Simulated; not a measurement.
# TePb (Fm-3m): band gap by G0W0 on PBE

Wanted: the fundamental gap of TePb (Fm-3m) with a many-body correction, and what it costs.

Method: PBE, then G0W0 on it, plane waves, PAW.

**The experiments to reproduce.**

- Gap 0.19 eV: direct gap at L; earlier experiment (Expt. column of Table 1); 4 K; bulk crystal (literature value) (quoted in “Electronic band structure of epitaxial PbTe (111) thin films observed by angle-resolved photoemission spectroscopy”, 2017, arxiv:1704.07516).

- Gap 0.32 eV: direct gap at L; earlier experiment (Expt. column of Table 1); 300 K; bulk crystal (literature value) (quoted in “Electronic band structure of epitaxial PbTe (111) thin films observed by angle-resolved photoemission spectroscopy”, 2017, arxiv:1704.07516).

- Gap 0.37 eV: thermally activated gap from Seebeck maximum; Seebeck coefficient maximum; bulk crystal (Bridgman-grown p-type crystal, maximum near 450-500 K) (“Site-Specific Contributions to the Band Inversion in a Topological Crystalline Insulator”, 2015, arxiv:1506.06328).

Most raw output is cut from this account.

### 1. The starting structure

The structure is cubic, space group Fm-3m (No. 225). Conventional cell: a = 6.462 Å, b = 6.462 Å, c = 6.462 Å, α = 90.00°, β = 90.00°, γ = 90.00°. Nearest to Te lie 6 Pb at 3.23 Å. Pb has 6 Te at 3.23 Å nearest. Farther neighbours and most contacts between anions are not listed.

The cell and positions come from the Crystallography Open Database and are kept as given unless a step says otherwise. Spin-orbit coupling is left out unless a step names it. The default PAW set here is soft_2. Its files were made with PBE.

### 2. The PBE band structure

Levels along a band path, at the cheap level, show where the edges lie and whether the meshes to come will hold them.

This step: DFT, PBE, plane waves, PAW.

input.yaml

```yaml
crystal:
  lattice:
    - [0.0, 3.231, 3.231]
    - [3.231, 0.0, 3.231]
    - [3.231, 3.231, 0.0]
  atoms:
    - { symbol: Te, position: [0.5, 0.5, 0.5] }
    - { symbol: Pb, position: [0.0, 0.0, 0.0] }
kpoints:
  mp_grid: { grid: [6, 6, 6] }
  band_path:
    path:
      - [[0.0, 0.0, 0.0], [0.5, 0.0, 0.5], [0.625, 0.25, 0.625]]
      - [[0.375, 0.375, 0.75], [0.0, 0.0, 0.0], [0.5, 0.5, 0.5], [0.5, 0.25, 0.75], [0.5, 0.0, 0.5]]
    npoints: 10
hamiltonian:
  xc: pbe
scf:
  occupations: { method: fermi_dirac, width: 0.02 }
  n_extra_bands: 4
output:
  eigenvalues: true
  write_density: true
  write_potential: true
  elf: true
  volumetric_format: npy
```

The run is started by

```console
$ dft run input.yaml --threads 3 --pin off --max-ram 92160MiB --backend cuda --events-out ev --progress --plain --runs-dir out --devices 1 --max-vram 13GiB  # rebuilt from the run's record
```

Run time: 3.5 s. Hardware: 1 × NVIDIA H100 80GB HBM3 (shared by 6 runs) with 3 threads of AMD EPYC 7R13 (Zen 3), shared host; peak memory 0.94 GiB.

Numbers from this step:

| Property | Result |
| --- | --- |
| filled bands | 15 |
| gap | 0.7302 eV |
| valence top at | L |
| conduction bottom at | L |
| least direct gap | 0.7302 eV |

The gap is direct, at (0.500, 0.500, 0.500).

Electronic bands along the path, in eV, zero at the top of the highest nominally filled band:

```tsv
point	band 12	band 13	band 14	band 15	band 16	band 17	band 18	band 19
Γ	-5.59	-1.35	-1.35	-1.35	4.07	4.07	4.07	5.81
halfway	-6.84	-2.16	-2.16	-1.41	2.59	4.06	4.50	4.50
X	-7.29	-4.50	-2.81	-2.81	3.29	5.47	5.47	6.70
halfway	-7.51	-4.41	-2.68	-2.60	3.60	4.91	5.05	6.48
U	-7.96	-4.12	-2.31	-2.08	3.57	3.78	5.13	5.94
jump to K	-7.96	-4.12	-2.31	-2.08	3.57	3.78	5.13	5.94
halfway	-7.31	-2.47	-0.77	-0.14	1.33	1.64	4.23	6.12
Γ	-5.59	-1.35	-1.35	-1.35	4.07	4.07	4.07	5.81
halfway	-7.01	-1.19	-1.19	-0.66	2.12	2.45	2.45	5.96
L	-8.58	-0.90	-0.90	0.00	0.73	1.27	1.27	8.38
halfway	-8.32	-2.78	-2.57	-0.47	1.33	3.56	4.02	6.84
W	-7.98	-3.79	-3.79	-0.36	1.67	5.22	5.22	6.85
halfway	-7.65	-4.31	-3.14	-1.86	3.67	3.91	5.78	6.28
X	-7.29	-4.50	-2.81	-2.81	3.29	5.47	5.47	6.70
```

Electrostatic potential energy in the ac plane of the conventional cell at fractional y = 0.000, with atoms of Te and Pb within 0.2 Å of it. With pseudopotentials it is smooth inside the atoms' cores, unlike the true potential.

Ten even steps from '_' (-32 eV) to '@' (37 eV), each cell a mean:
```
..__..==++++--++@@@@##--++++++--__..
____--++**++==--++++----++**++==..__
::--++++****++==----==++******++==--
++++++********++++++++**********++++
++++************++++++************++
==++++******++++====++++********++++
----==++**++++--..__::==++****++----
%%++--++++++--________::++++++==--##
@@%%--==++++::__..::____==++++--++@@
@@##--++++++--__....__..==++++--++@@
++----++**++==..______--++**++==--++
--==++******++==--::--++++****++==--
++++**********++++++++++********++++
++++************++++++************++
==++++********++++==++++******++++==
__::==++****++--------==++**++++--..
____::++++++==--##%%++--++++++--____
::____==++++--++@@@@%%--==++++::__..
```
Columns run along a (6.5 Å; values clipped at the 3rd and 97th percentile), rows up along c (6.5 Å), edges of the conventional cell, whose origin can differ from the input's. Atoms in or near the plane, at fractional coordinates: Te at (0.50, 0.00), Te at (0.00, 0.50), Pb at (0.00, 0.00), Pb at (0.50, 0.50).

Valence density in the ac plane of the conventional cell at fractional y = 0.000, with atoms of Te and Pb within 0.2 Å of it. It is the smooth field of the valence electrons, not physical close to the nuclei.

Ten steps, logarithmic in the rise over the least value, from '0' (0 e/Å³) to '9' (15 e/Å³), each cell a mean:
```
874212369974211368
653111246653111246
331000123332100123
110000012211000011
110000011110000011
221000012221000112
432100134542101234
863211357764211357
984211368875212369
974211368874212369
653111246653111246
332100123331000123
211000011110000012
110000011110000011
221000112221000012
542101234432100134
764211357863211357
875212369984211368
```
Columns run along a (6.5 Å), rows up along c (6.5 Å), edges of the conventional cell, whose origin can differ from the input's. Atoms in or near the plane, at fractional coordinates: Te at (0.50, 0.00), Te at (0.00, 0.50), Pb at (0.00, 0.00), Pb at (0.50, 0.50).

### 3. One-shot GW

Now the one-shot GW correction: screening in the RPA, then the self-energy of the levels asked for.

This step: G0W0 on PBE, plane waves, PAW.

input.yaml, the sections that differ from step 2:

```yaml
kpoints:
  mp_grid: { grid: [4, 4, 4] }
scf:
  occupations: { method: fixed }
gw:
  n_empty_bands: 433
  ecut_chi: 200.0
  qp_bands: [v2, c2]
  qp_kpoints: band_edges
  screening: { model: contour_deformation }
# crystal, hamiltonian: as in step 2
# output: removed
```

Elapsed: 7 s, on 1 × NVIDIA H100 80GB HBM3 (shared by 6 runs) with 3 threads; peak memory 1.4 GiB.

This step gave:

```
bands summed                                 : 448
RPA ε∞ on this mesh (eigenvalues)            : 39.06, 39.06, 39.06
plane waves in the screening matrix          : 411
q-points in the mesh                         : 64
G0W0 gap on the mesh                         : 1.019 eV
k of the valence top                         : 0, 0, -0.5
k of the conduction bottom                   : 0, 0, -0.5
starting gap on the mesh                     : 0.7297 eV
Z at the valence top                         : 0.7572
Z at the conduction bottom                   : 0.7723
least direct G0W0 gap on the computed points : 1.019 eV
```

The gap on the mesh goes from 0.73 eV to 1.02 eV, a correction of +0.29 eV. Between the two edge states, bare exchange in place of the xc potential would open the gap by 4.15 eV, and correlation takes back 3.86 eV.

Limits: finite bands, cutoff and mesh; model gap, bands may invert with spin-orbit coupling; mesh may overstate the screening; no spin-orbit coupling; coarse k mesh. v1 is the top filled band, c1 the lowest empty one. The levels before and after the correction (eV, zero at the valence-band top of each column):

```tsv
	conduction bottom	valence top
Kohn-Sham	0.73	0.00
G0W0	1.02	0.00
```

```tsv
	level	occupation	energy (eV)
Kohn-Sham	(0 0 -0.5) v2	2	-0.895
Kohn-Sham	(0 0 -0.5) v1	2	0.000
Kohn-Sham	(0 0 -0.5) c1	0	0.730
Kohn-Sham	(0 0 -0.5) c2	0	1.269
G0W0	(0 0 -0.5) v2	2	-0.926
G0W0	(0 0 -0.5) v1	2	0.000
G0W0	(0 0 -0.5) c1	0	1.019
G0W0	(0 0 -0.5) c2	0	1.581
```

The parts of the quasiparticle energy at the two band edges (eV; QP = start + Σx + Σc − Vxc):

```tsv
run	edge	start	Σx	Σc	Vxc	Z	QP
G0W0	valence top	8.70	-15.41	0.36	-14.53	0.76	8.18
G0W0	conduction bottom	9.43	-8.04	-3.50	-11.32	0.77	9.20
```

### 4. What spin-orbit coupling does to the gap

The many-body steps leave out spin-orbit coupling, so its effect is taken from a two-component run, with twice the bands.

This step: DFT, PBE with spin-orbit coupling, plane waves, PAW.

input.yaml, the sections that differ from step 3:

```yaml
kpoints:
  mp_grid: { grid: [6, 6, 6] }
  band_path:
    path:
      - [0.0, 0.0, 0.0]
      - [0.5, 0.0, 0.5]
      - [0.625, 0.25, 0.625]
      - [0.375, 0.375, 0.75]
      - [0.5, 0.5, 0.5]
      - [0.5, 0.25, 0.75]
    npoints: 1
scf:
  occupations: { method: fermi_dirac, width: 0.02 }
  n_extra_bands: 8
magnetization:
  noncollinear: true
  spin_orbit: true
output:
  eigenvalues: true
# crystal, hamiltonian: as in step 3
# gw: removed
```

Elapsed: 4.1 s, on 1 × NVIDIA H100 80GB HBM3 (shared by 6 runs) with 3 threads; peak memory 1.1 GiB; 6.5 s of CPU time.

This step gave:

* gap: 0.09278 eV
* valence top at: L
* conduction bottom at: L
* least direct gap: 0.09278 eV

The gap by band count is 0.09 eV. The coupling has all but closed it or inverted the bands, so the difference from PBE may be no measure of the shift.

With spin-orbit coupling the PBE gap goes from 0.730 eV to 0.093 eV, a change of −0.637 eV, read at the same corners and edge points and on the mesh. With a gap this narrow beside heavy atoms the coupling is no small change and can invert the bands, so the change can't simply be added to the G0W0 gap.

### 5. Outcome

```yaml
pbe_gap: 0.73 eV, direct
g0w0_gap_on_the_mesh: 1.02 eV, from k = (0.000, 0.000, -0.500) to k = (0.000, 0.000, -0.500)
gw_settings: 4×4×4 mesh, 433 empty bands, screening to 200 eV
known_limits: not at the basis limit; mesh may overstate the screening; no spin-orbit coupling; coarse k mesh
```

What this shows: G0W0 changes the gap by +0.29 eV, from 0.73 eV to 1.02 eV on the mesh: the valence edge shifts by −0.52 eV and the conduction edge by −0.23 eV on the run's own scale. Z is 0.76 and 0.77 at the edges, as usual for well-defined quasiparticles. The GW step took 7 s, about 2.0 times the 3.5 s of the PBE step. The run is at finite bands, cutoff and mesh; with a second rung (216 bands and 120 eV gave 0.93 eV, 448 bands and 200 eV 1.02 eV), a line in one over the bands estimates the limit at 1.10 eV on this mesh. Against experiment, by G0W0@PBE: the direct gap of 1.02 eV lies +0.83 eV from the measured 0.19 eV (direct, 4 K, quoted 2017); the direct gap of 1.02 eV lies +0.70 eV from the measured 0.32 eV (direct, 300 K, quoted 2017); the gap of 1.02 eV lies +0.65 eV from the measured 0.37 eV (transport, 2015). An exciton line or allowed optical edge lies below the quasiparticle gap by the binding energy; a forbidden edge can push the onset above it. The step to the limit would move the fundamental gap by +0.08 eV. The calculation has static nuclei and no excitons; a measured gap holds zero-point and thermal motion, which in such lone-pair compounds can raise it as well as lower it. With atoms this heavy the missing spin-orbit coupling can matter too. The 4×4×4 mesh is coarse for this cell (its supercell is 18 Å along the shortest edge). The RPA ε∞ on it, from the PBE start, is 39.06; such meshes misread the long-range screening, most where the gap is narrow. Where an edge is built on 6p states of lead, bismuth or thallium, scalar-relativistic gaps usually stand too wide, by a few tenths to over one eV. The RPA ε∞ on this mesh reaches over 25; with a narrow direct gap a coarse mesh can overstate it, and the correction is then too small.

[Paths, hosts, dates, memory and timing lines, banners, echoed tables and standing remarks are left out of the program output.]

[Logs are printed without paths, hosts, clocks, repeated set-up lines and the standing remarks that a program may print on its own settings, such as how far it seeks lower states.]

[Runs of the session that timed out or met a known fault of the program may be left out.]

[Cells called generated may have been cut or substituted from an entry of the Crystallography Open Database or the Materials Project.]

[Hosts, paths, dates, database ids (printed as entryN), source tags and the programs' standing remarks are cut or masked in the printed files.]
